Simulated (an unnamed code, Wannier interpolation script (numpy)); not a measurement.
## AlRh: Hall response under strain

How sensitive is the Hall response of AlRh to the lattice?

Calculated with the unnamed code; PBE, plane waves, spinors with spin–orbit coupling; Wannier interpolation.

## Step 1: Set-up

The structure is cubic, space group Pm-3m (No. 221). Conventional cell: a = 2.977 Å, b = 2.977 Å, c = 2.977 Å, α = 90.00°, β = 90.00°, γ = 90.00°. Al has 8 Rh at 2.58 Å nearest. Nearest to Rh lie 8 Al at 2.58 Å. Farther neighbours are not listed.

The cell is taken from the Materials Project. The cell comes from a database of computed structures and need not be a phase that has been made.

## Step 2: SCF on spinors, the unnamed code

Without spin–orbit coupling the spin Hall conductivity of a non-magnetic crystal vanishes, so the run uses two-component states. It also sets the energy scale for the windows of the Wannier step. A path through the zone is solved too, as a test for the model.

input.yaml

```yaml
crystal:
  lattice:
    - [2.97732247, 0.0, 0.0]
    - [0.0, 2.97732247, 0.0]
    - [0.0, 0.0, 2.97732247]
  atoms:
    - { symbol: Al, position: [0.0, 0.0, 0.0] }
    - { symbol: Rh, position: [0.5, 0.5, 0.5] }
kpoints:
  mp_grid: { grid: [7, 7, 7] }
  band_path:
    path:
      - [0.0, 0.0, 0.0]
      - [0.0, 0.5, 0.0]
      - [0.5, 0.5, 0.0]
      - [0.0, 0.0, 0.0]
      - [0.5, 0.5, 0.5]
      - [0.0, 0.5, 0.0]
    npoints: 15
scf:
  occupations: { method: fermi_dirac, width: 0.05 }
  n_extra_bands: 16
  max_iter: 120
hamiltonian:
  xc: pbe
magnetization:
  noncollinear: true
  spin_orbit: true
output:
  write_bands: true
  eigenvalues: true
checkpoint:
  write: ck
```

The run is started by

```console
$ dft run input.yaml --threads 4 --pin off --max-ram 9216MiB --backend cpu --events-out ev --progress --plain --runs-dir out
```

Numbers of over 12 decimals in the logs are rounded to 6 here.

Log:

```text
scf.n_extra_bands = 16 over 20 filled bands (N_el = 20.0): the run solves 36 bands
Engine: dft, x86_64-unknown-linux-gnu
Pseudopotentials: kind: paw_fr
Pseudopotential: Al, paw_fr, valence charge 3, recommended cutoff 420 eV (normal), Al.paw#standard-fr
Pseudopotential: Rh, paw_fr, valence charge 17, recommended cutoff 420 eV (normal), Rh.paw#standard-fr
Functional definition: PBE
[...]
k-point 0: bands = [... 16 lower, 15.3120, 15.3120, 15.5642, 15.5642, 21.9712, 21.9712, 22.2709, 22.2709, ... 12 higher]
  k-point 1: bands = [... 16 lower, 15.0868, 15.0868, 15.4726, 15.4726, 20.4492, 20.4492, 22.7395, 22.7395, ... 12 higher]
  k-point 2: bands = [... 16 lower, 14.4538, 14.4538, 15.5346, 15.5346, 18.3067, 18.3067, 24.3360, 24.3360, ... 12 higher]
  k-point 19: bands = [... 16 lower, 16.1825, 16.1825, 18.2708, 18.2708, 19.4427, 19.4427, 20.1616, 20.1616, ... 12 higher]
[key lines of the parts left out:]
SCF converged after 7 iterations
Magnetization: |M| = 0.0000 μB,  M = (+0.0000, +0.0000, +0.0000) μB
Free energy (F): -6944.338238 eV
Fermi energy:    17.057520 eV
```

The job ended after 1.9 s (4 threads of Intel Xeon Platinum 8375C at 2.90GHz (Ice Lake), shared host; peak memory 0.44 GiB; 6.5 s of CPU time).

Read from the output:

* Fermi energy: 17.06 eV

The run, held to time reversal, converged; its Fermi energy lies at 17.06 eV on this program's zero.

## Step 3: The Wannier set

Hall sums need up to millions of k-points, far too many to solve directly. Wannier functions carry the Hamiltonian from a coarse mesh to any point. States in the frozen window are kept exactly on the mesh, and the wide outer window gives the s and p orbitals states to project on.

Trial orbitals: Al 3s, Al 3p, Rh 5s, Rh 5p and Rh 4d (26 spinor functions). The windows are counted from the Fermi energy of the run before: outer to 44.5 eV above it, frozen to 3.0 eV.

input.yaml, the sections that differ from step 2:

```yaml
kpoints:
  mp_grid: { grid: [7, 7, 7] }
checkpoint:
  read: ck
output:
  wannier:
    kmesh: [5, 5, 5]
    projections:
      - { species: Al, l: s, shell: 3 }
      - { species: Al, l: p, shell: 3 }
      - { species: Rh, l: s, shell: 5 }
      - { species: Rh, l: p, shell: 5 }
      - { species: Rh, l: d, shell: 4 }
    seedname: w
    disentanglement: { window: [6.13, 61.61], frozen_window: [6.13, 20.06] }
# crystal, scf, hamiltonian, magnetization: as in step 2
```

Log:

```text
Rh: the file doesn't list 5p, so it is added from the neutral free atom; the dataset's partial waves leave at most 1.1e-4 of an orbital's norm unspanned inside its sphere
[...]
Crystal: 2 atoms, lattice volume = 26.392 Å³
Basis set: ecut = 420 eV, 485 PW (Γ)
Bands: 36, of which v1, the nominal top of the filled ones, is band 20 counted from 1 (19 counted from 0)
[...]
k-point 0: bands = [... 16 lower, 15.3120, 15.3120, 15.5643, 15.5643, 21.9712, 21.9712, 22.2709, 22.2709, ... 12 higher]
  k-point 1: bands = [... 16 lower, 15.0868, 15.0868, 15.4727, 15.4727, 20.4492, 20.4492, 22.7395, 22.7395, ... 12 higher]
  k-point 2: bands = [... 16 lower, 14.4538, 14.4538, 15.5347, 15.5347, 18.3067, 18.3067, 24.3360, 24.3360, ... 12 higher]
  k-point 19: bands = [... 16 lower, 16.1825, 16.1825, 18.2708, 18.2708, 19.4427, 19.4427, 20.1616, 20.1616, ... 12 higher]
[key lines of the parts left out:]
SCF converged after 3 iterations
Magnetization: |M| = 0.0000 μB,  M = (+0.0000, +0.0000, +0.0000) μB
Free energy (F): -6944.338238 eV
Fermi energy:    17.057534 eV
```

It took 6.2 s on 4 threads; peak memory 0.68 GiB; 15 s of CPU time.

The run wrote the overlaps, projections and energies for the next step.

## Step 4: Interpolation on dense meshes

Now the model is summed over the zone. Several meshes show the convergence; the finer ones use the symmetry of the state to skip equivalent points.

A script picks the subspace from the projections, lowers the spread by a short descent, and takes spin and orbital operators from the orthonormalised projections. Pairs of states closer than 0.02 eV are damped in the spin and orbital sums (the key broadening serves the optics alone). Meshes are rounded to multiples of the Wannier mesh, and the results are averaged over the point group, which imposes its zeros and equalities. The tops of the windows are set anew from the energies on the Wannier mesh. The key l_leaves_out drops the listed p shells from the orbital operator. 

berry.in

```
seed = w
model = projections
fermi_energy = 17.05752
temperature = 300
threads = 4
electrons = 12
meshes = 35 35 35  70 70 70  105 105 105
reduce_mesh = true
outer_window = 6.13 60.77
frozen_window = 6.13 20.06
subspace_iterations = 15
spread_steps = 150
start = atomic
l_leaves_out = 4  # p shells of the metals
broadening = 0.2
bands_file = bands.tsv
path = 0 0 0  0 0.5 0  0.5 0.5 0  0 0 0  0.5 0.5 0.5  0 0.5 0
check_window = 1.5
```

The run is started by

```console
$ python berry.py berry.in
```

Log:

```text
Wannier interpolation of Berry-phase quantities

 bands 76, functions 26, k-points 125 (5 5 5), neighbours 6
 states in the outer window: 56 to 66; frozen: 12 to 14
 subspace: Omega_I = 19.8301 A^2 after 15 iterations; least singular value of the projections 6.00e-02; spread descent 49 steps; share on the trial orbitals 0.9826
 total spread 32.7324 A^2
   n      centre (A)                     spread (A^2)
   1    0.0000    0.0000    0.0000     1.2630
   2    0.0000    0.0000    0.0000     1.2630
   3    0.0000    0.0000    0.0000     1.3197
   4    0.0000    0.0000    0.0000     1.3197
   5    0.0000    0.0000    0.0000     1.3198
   6    0.0000    0.0000    0.0000     1.3198
[...]
sums are averaged over 96 operations of the point group (48 with time reversal)
 Fermi level of the model for 12 electrons at 300 K: 17.1543 eV (+97 meV from the typed one)

 bands on the path within 1.5 eV of the Fermi level: miss against the run's own, r.m.s. 42.8 meV, largest 157 meV (258 levels)
 model ready after 10 s

 anomalous Hall conductivity at the Fermi level (S/cm)
   mesh            T = 0: yz          zx          xy    |  T: yz          zx          xy       seconds   points summed
   35   35   35          0.0         0.0         0.0  |         0.0         0.0         0.0      13.5     42875
   70   70   70          0.0         0.0         0.0  |         0.0         0.0         0.0       4.9     15000
  105  105  105          0.0         0.0         0.0  |         0.0         0.0         0.0      11.5     35750
 mesh 35 35 35: spin Hall z:xy x:yz y:zx      28.9      28.9      28.9; orbital     956.8     956.8     956.8; Nernst   0.000   0.000   0.000
 mesh 70 70 70: spin Hall z:xy x:yz y:zx      26.8      26.8      26.8; orbital     960.0     960.0     960.0; Nernst   0.000   0.000   0.000
 mesh 105 105 105: spin Hall z:xy x:yz y:zx      26.0      26.0      26.0; orbital     961.1     961.1     961.1; Nernst   0.000   0.000   0.000
 largest part removed by the averaging on the shifted mesh 35 35 35 (noise of model and mesh): ahc 0, shc 6, ohc 20

 at the Fermi level, T = 300 K: states below 12.000, density of states 0.487 /eV a cell
[...]
plasma energies xx yy zz (eV):    5.025    5.025    5.025
[...]
spin Hall conductivity ((hbar/e) S/cm); rows current, columns field
   x         0.0        0.0        0.0
             0.0        0.0       26.0
             0.0      -26.0        0.0
   y         0.0        0.0      -26.0
             0.0        0.0        0.0
            26.0        0.0        0.0
   z         0.0       26.0        0.0
           -26.0        0.0        0.0
             0.0        0.0        0.0
 orbital (atom-centred) Hall conductivity ((hbar/e) S/cm); rows current, columns field
   x         0.0        0.0        0.0
             0.0        0.0      961.1
             0.0     -961.1        0.0
   y         0.0        0.0     -961.1
             0.0        0.0        0.0
           961.1        0.0        0.0
   z         0.0      961.1        0.0
          -961.1        0.0        0.0
             0.0        0.0        0.0
[...]
done after 40 s
```

It took 40 s on 4 threads; peak memory 0.38 GiB; 2.3 min of CPU time.

Counting electrons on the dense mesh moves the Fermi energy by +97 meV from the typed one; the mesh and smearing of the self-consistent run and the miss of the model all enter. All sums of the script use the moved value.

The model follows the run's bands within 1.5 eV of the Fermi energy to 43 meV r.m.s. and 157 meV at worst, inside the 50 and 400 meV that were set as limits.

On the meshes from coarse to fine the spin Hall component z:xy at 300 K reads 29, 27 and 26 (hbar/e) S/cm. The value is small, and the last step changes it by about 0.8.

T = 300 K, mesh [105, 105, 105]. Table of spin Hall conductivity, z:xy = x:yz = y:zx by shift of the Fermi energy, zero at the neutral filling:

```
shift of the Fermi energy (eV)  spin Hall conductivity, z:xy = x:yz = y:zx ((hbar/e) S/cm)
                         -1.50                                                        41.5
                         -1.35                                                        35.1
                         -1.20                                                        32.6
                         -1.05                                                        35.1
                         -0.95                                                        40.5
                         -0.80                                                        58.1
                         -0.65                                                         104
                         -0.50                                                         134
                         -0.35                                                          92
                         -0.20                                                        57.5
                         -0.05                                                        32.4
                          0.00                                                          26
                          0.05                                                          20
                          0.20                                                           5
                          0.35                                                        -3.5
                          0.50                                                        -9.2
                          0.65                                                        -7.5
                          0.80                                                        12.6
                          0.95                                                        44.6
                          1.05                                                        60.1
                          1.20                                                        72.4
                          1.35                                                        76.7
                          1.50                                                        76.9
```

## Step 5: SCF on spinors, the unnamed code

The cell is changed (volume strain -0.030, counted from the unstrained cell), and the chain is run anew.

The cell differs from the one that the last finished run ended in (a 2.977 → 2.947 Å, b 2.977 → 2.947 Å, c 2.977 → 2.947 Å).

input.yaml, the sections that differ from step 3:

```yaml
crystal:
  lattice:
    - [2.94724645, 0.0, 0.0]
    - [0.0, 2.94724645, 0.0]
    - [0.0, 0.0, 2.94724645]
  atoms:
    - { symbol: Al, position: [0.0, 0.0, 0.0] }
    - { symbol: Rh, position: [0.5, 0.5, 0.5] }
kpoints:
  mp_grid: { grid: [7, 7, 7] }
  band_path:
    path:
      - [0.0, 0.0, 0.0]
      - [0.0, 0.5, 0.0]
      - [0.5, 0.5, 0.0]
      - [0.0, 0.0, 0.0]
      - [0.5, 0.5, 0.5]
      - [0.0, 0.5, 0.0]
    npoints: 15
output:
  write_bands: true
  eigenvalues: true
checkpoint:
  write: ck
# scf, hamiltonian, magnetization: as in step 3
```

The run is started by

```console
$ dft run input.yaml --threads 4 --pin off --max-ram 9216MiB --backend cpu --events-out ev --progress --plain --runs-dir out
```

Log:

```text
[...]
Crystal: 2 atoms, lattice volume = 25.601 Å³
Basis set: ecut = 420 eV, 485 PW (Γ)
Bands: 36, of which v1, the nominal top of the filled ones, is band 20 counted from 1 (19 counted from 0)
Symmetry: 48 space group operations + 48 with time reversal
[...]
k-points: 20 of 343
Projection manifold: j_resolved (fully-relativistic pseudo-atomic orbitals)
[...]
k-point 0: bands = [... 16 lower, 15.8998, 15.8998, 16.1534, 16.1534, 22.7174, 22.7174, 23.0281, 23.0281, ... 12 higher]
  k-point 1: bands = [... 16 lower, 15.6607, 15.6607, 16.0616, 16.0616, 21.1867, 21.1867, 23.5077, 23.5077, ... 12 higher]
  k-point 2: bands = [... 16 lower, 14.9980, 14.9980, 16.1294, 16.1294, 19.0166, 19.0166, 25.1349, 25.1349, ... 12 higher]
  k-point 19: bands = [... 16 lower, 16.8044, 16.8044, 18.9280, 18.9280, 20.2555, 20.2555, 20.8539, 20.8539, ... 12 higher]
[key lines of the parts left out:]
SCF converged after 7 iterations
Magnetization: |M| = 0.0000 μB,  M = (+0.0000, +0.0000, +0.0000) μB
Free energy (F): -6944.297503 eV
Fermi energy:    17.698006 eV
```

The job ended after 1.8 s (4 threads; peak memory 0.44 GiB).

Read from the output:

| Property | Result |
| --- | --- |
| Fermi energy | 17.70 eV |

The run, held to time reversal, converged; its Fermi energy lies at 17.70 eV on this program's zero.

## Step 6: Overlaps and projections

The Wannier step is made anew for this run.

Trial orbitals: Al 3s, Al 3p, Rh 5s, Rh 5p and Rh 4d (26 spinor functions). The windows are counted from the Fermi energy of the run before: outer to 45.5 eV above it, frozen to 3.0 eV.

input.yaml, the sections that differ from step 5:

```yaml
kpoints:
  mp_grid: { grid: [7, 7, 7] }
checkpoint:
  read: ck
output:
  wannier:
    kmesh: [5, 5, 5]
    projections:
      - { species: Al, l: s, shell: 3 }
      - { species: Al, l: p, shell: 3 }
      - { species: Rh, l: s, shell: 5 }
      - { species: Rh, l: p, shell: 5 }
      - { species: Rh, l: d, shell: 4 }
    seedname: w
    disentanglement: { window: [6.54, 63.16], frozen_window: [6.54, 20.7] }
# crystal, scf, hamiltonian, magnetization: as in step 5
```

Log:

```text
[...]
Crystal: 2 atoms, lattice volume = 25.601 Å³
Basis set: ecut = 420 eV, 485 PW (Γ)
Bands: 36, of which v1, the nominal top of the filled ones, is band 20 counted from 1 (19 counted from 0)
Symmetry: 48 space group operations + 48 with time reversal
[...]
k-points: 20 of 343
Projection manifold: j_resolved (fully-relativistic pseudo-atomic orbitals)
[...]
k-point 0: bands = [... 16 lower, 15.8998, 15.8998, 16.1534, 16.1534, 22.7174, 22.7174, 23.0281, 23.0281, ... 12 higher]
  k-point 1: bands = [... 16 lower, 15.6607, 15.6607, 16.0617, 16.0617, 21.1867, 21.1867, 23.5077, 23.5077, ... 12 higher]
  k-point 2: bands = [... 16 lower, 14.9980, 14.9980, 16.1295, 16.1295, 19.0166, 19.0166, 25.1349, 25.1349, ... 12 higher]
  k-point 19: bands = [... 16 lower, 16.8045, 16.8045, 18.9280, 18.9280, 20.2554, 20.2554, 20.8540, 20.8540, ... 12 higher]
[key lines of the parts left out:]
SCF converged after 3 iterations
Magnetization: |M| = 0.0000 μB,  M = (+0.0000, +0.0000, +0.0000) μB
Free energy (F): -6944.297503 eV
Fermi energy:    17.698023 eV
```

Elapsed: 6.2 s, on 4 threads; peak memory 0.68 GiB.

The run wrote the overlaps, projections and energies for the next step.

## Step 7: Interpolation on dense meshes

The script again builds its own model from the overlaps and sums it.

berry.in

```
seed = w
model = projections
fermi_energy = 17.69801
temperature = 300
threads = 4
electrons = 12
meshes = 35 35 35  70 70 70  105 105 105
reduce_mesh = true
outer_window = 6.54 62.37
frozen_window = 6.54 20.70
subspace_iterations = 15
spread_steps = 150
start = atomic
broadening = 0.1
bands_file = bands.tsv
path = 0 0 0  0 0.5 0  0.5 0.5 0  0 0 0  0.5 0.5 0.5  0 0.5 0
check_window = 1.5
```

The run is started by

```console
$ python berry.py berry.in
```

Log:

```text
Wannier interpolation of Berry-phase quantities

 bands 76, functions 26, k-points 125 (5 5 5), neighbours 6
 states in the outer window: 60 to 66; frozen: 12 to 14
 subspace: Omega_I = 19.6454 A^2 after 15 iterations; least singular value of the projections 5.63e-02; spread descent 49 steps; share on the trial orbitals 0.9819
 total spread 32.3727 A^2
   n      centre (A)                     spread (A^2)
   1    0.0000    0.0000    0.0000     1.2399
   2    0.0000    0.0000    0.0000     1.2399
   3    0.0000    0.0000    0.0000     1.3067
   4    0.0000    0.0000    0.0000     1.3067
   5    0.0000    0.0000    0.0000     1.3067
   6    0.0000    0.0000    0.0000     1.3067
[...]
sums are averaged over 96 operations of the point group (48 with time reversal)
 Fermi level of the model for 12 electrons at 300 K: 17.8173 eV (+119 meV from the typed one)

 bands on the path within 1.5 eV of the Fermi level: miss against the run's own, r.m.s. 46.3 meV, largest 168 meV (258 levels)
 model ready after 10 s

 anomalous Hall conductivity at the Fermi level (S/cm)
   mesh            T = 0: yz          zx          xy    |  T: yz          zx          xy       seconds   points summed
   35   35   35          0.0         0.0         0.0  |         0.0         0.0         0.0      13.6     42875
   70   70   70          0.0         0.0         0.0  |         0.0         0.0         0.0       4.9     15000
  105  105  105          0.0         0.0         0.0  |         0.0         0.0         0.0      11.5     35750
 mesh 35 35 35: spin Hall z:xy x:yz y:zx      15.7      15.7      15.7; orbital    1279.3    1279.3    1279.3; Nernst   0.000   0.000   0.000
 mesh 70 70 70: spin Hall z:xy x:yz y:zx      14.2      14.2      14.2; orbital    1282.3    1282.3    1282.3; Nernst   0.000   0.000   0.000
 mesh 105 105 105: spin Hall z:xy x:yz y:zx      13.2      13.2      13.2; orbital    1282.4    1282.4    1282.4; Nernst   0.000   0.000   0.000
 largest part removed by the averaging on the shifted mesh 35 35 35 (noise of model and mesh): ahc 0, shc 6, ohc 34

 at the Fermi level, T = 300 K: states below 12.000, density of states 0.460 /eV a cell
[...]
plasma energies xx yy zz (eV):    5.099    5.099    5.099
[...]
spin Hall conductivity ((hbar/e) S/cm); rows current, columns field
   x         0.0        0.0        0.0
             0.0        0.0       13.2
             0.0      -13.2        0.0
   y         0.0        0.0      -13.2
             0.0        0.0        0.0
            13.2        0.0        0.0
   z         0.0       13.2        0.0
           -13.2        0.0        0.0
             0.0        0.0        0.0
 orbital (atom-centred) Hall conductivity ((hbar/e) S/cm); rows current, columns field
   x         0.0        0.0        0.0
             0.0        0.0     1282.4
             0.0    -1282.4        0.0
   y         0.0        0.0    -1282.4
             0.0        0.0        0.0
          1282.4        0.0        0.0
   z         0.0     1282.4        0.0
         -1282.4        0.0        0.0
             0.0        0.0        0.0
[...]
done after 40 s
```

The job ended after 40 s (4 threads; peak memory 0.38 GiB; 2.3 min of CPU time).

Counting electrons on the dense mesh moves the Fermi energy by +119 meV from the typed one; the mesh and smearing of the self-consistent run and the miss of the model all enter. All sums of the script use the moved value.

The model follows the run's bands within 1.5 eV of the Fermi energy to 46 meV r.m.s. and 168 meV at worst, inside the 50 and 400 meV that were set as limits.

On the meshes from coarse to fine the spin Hall component z:xy at 300 K reads 16, 14 and 13 (hbar/e) S/cm. The value is small, and the last step changes it by about 1.

(Continued in part 2 of 2.)

[Logs and program files are shortened in this print: banners, set-up blocks, solver, clock and traceback lines can be left out without a mark of their own.]

[Logs are printed without paths, hosts, clocks, repeated set-up lines and the standing remarks that a program may print on its own settings, such as how far it seeks lower states.]

[Hosts, paths, dates, database ids (printed as entryN), source tags and the programs' standing remarks are cut or masked in the printed files.]

[Where a cell is said to come from a database of computed structures, the database is the Materials Project.]

[Lattice constants of own cells that a recipe calls measured were typed without a cited source.]
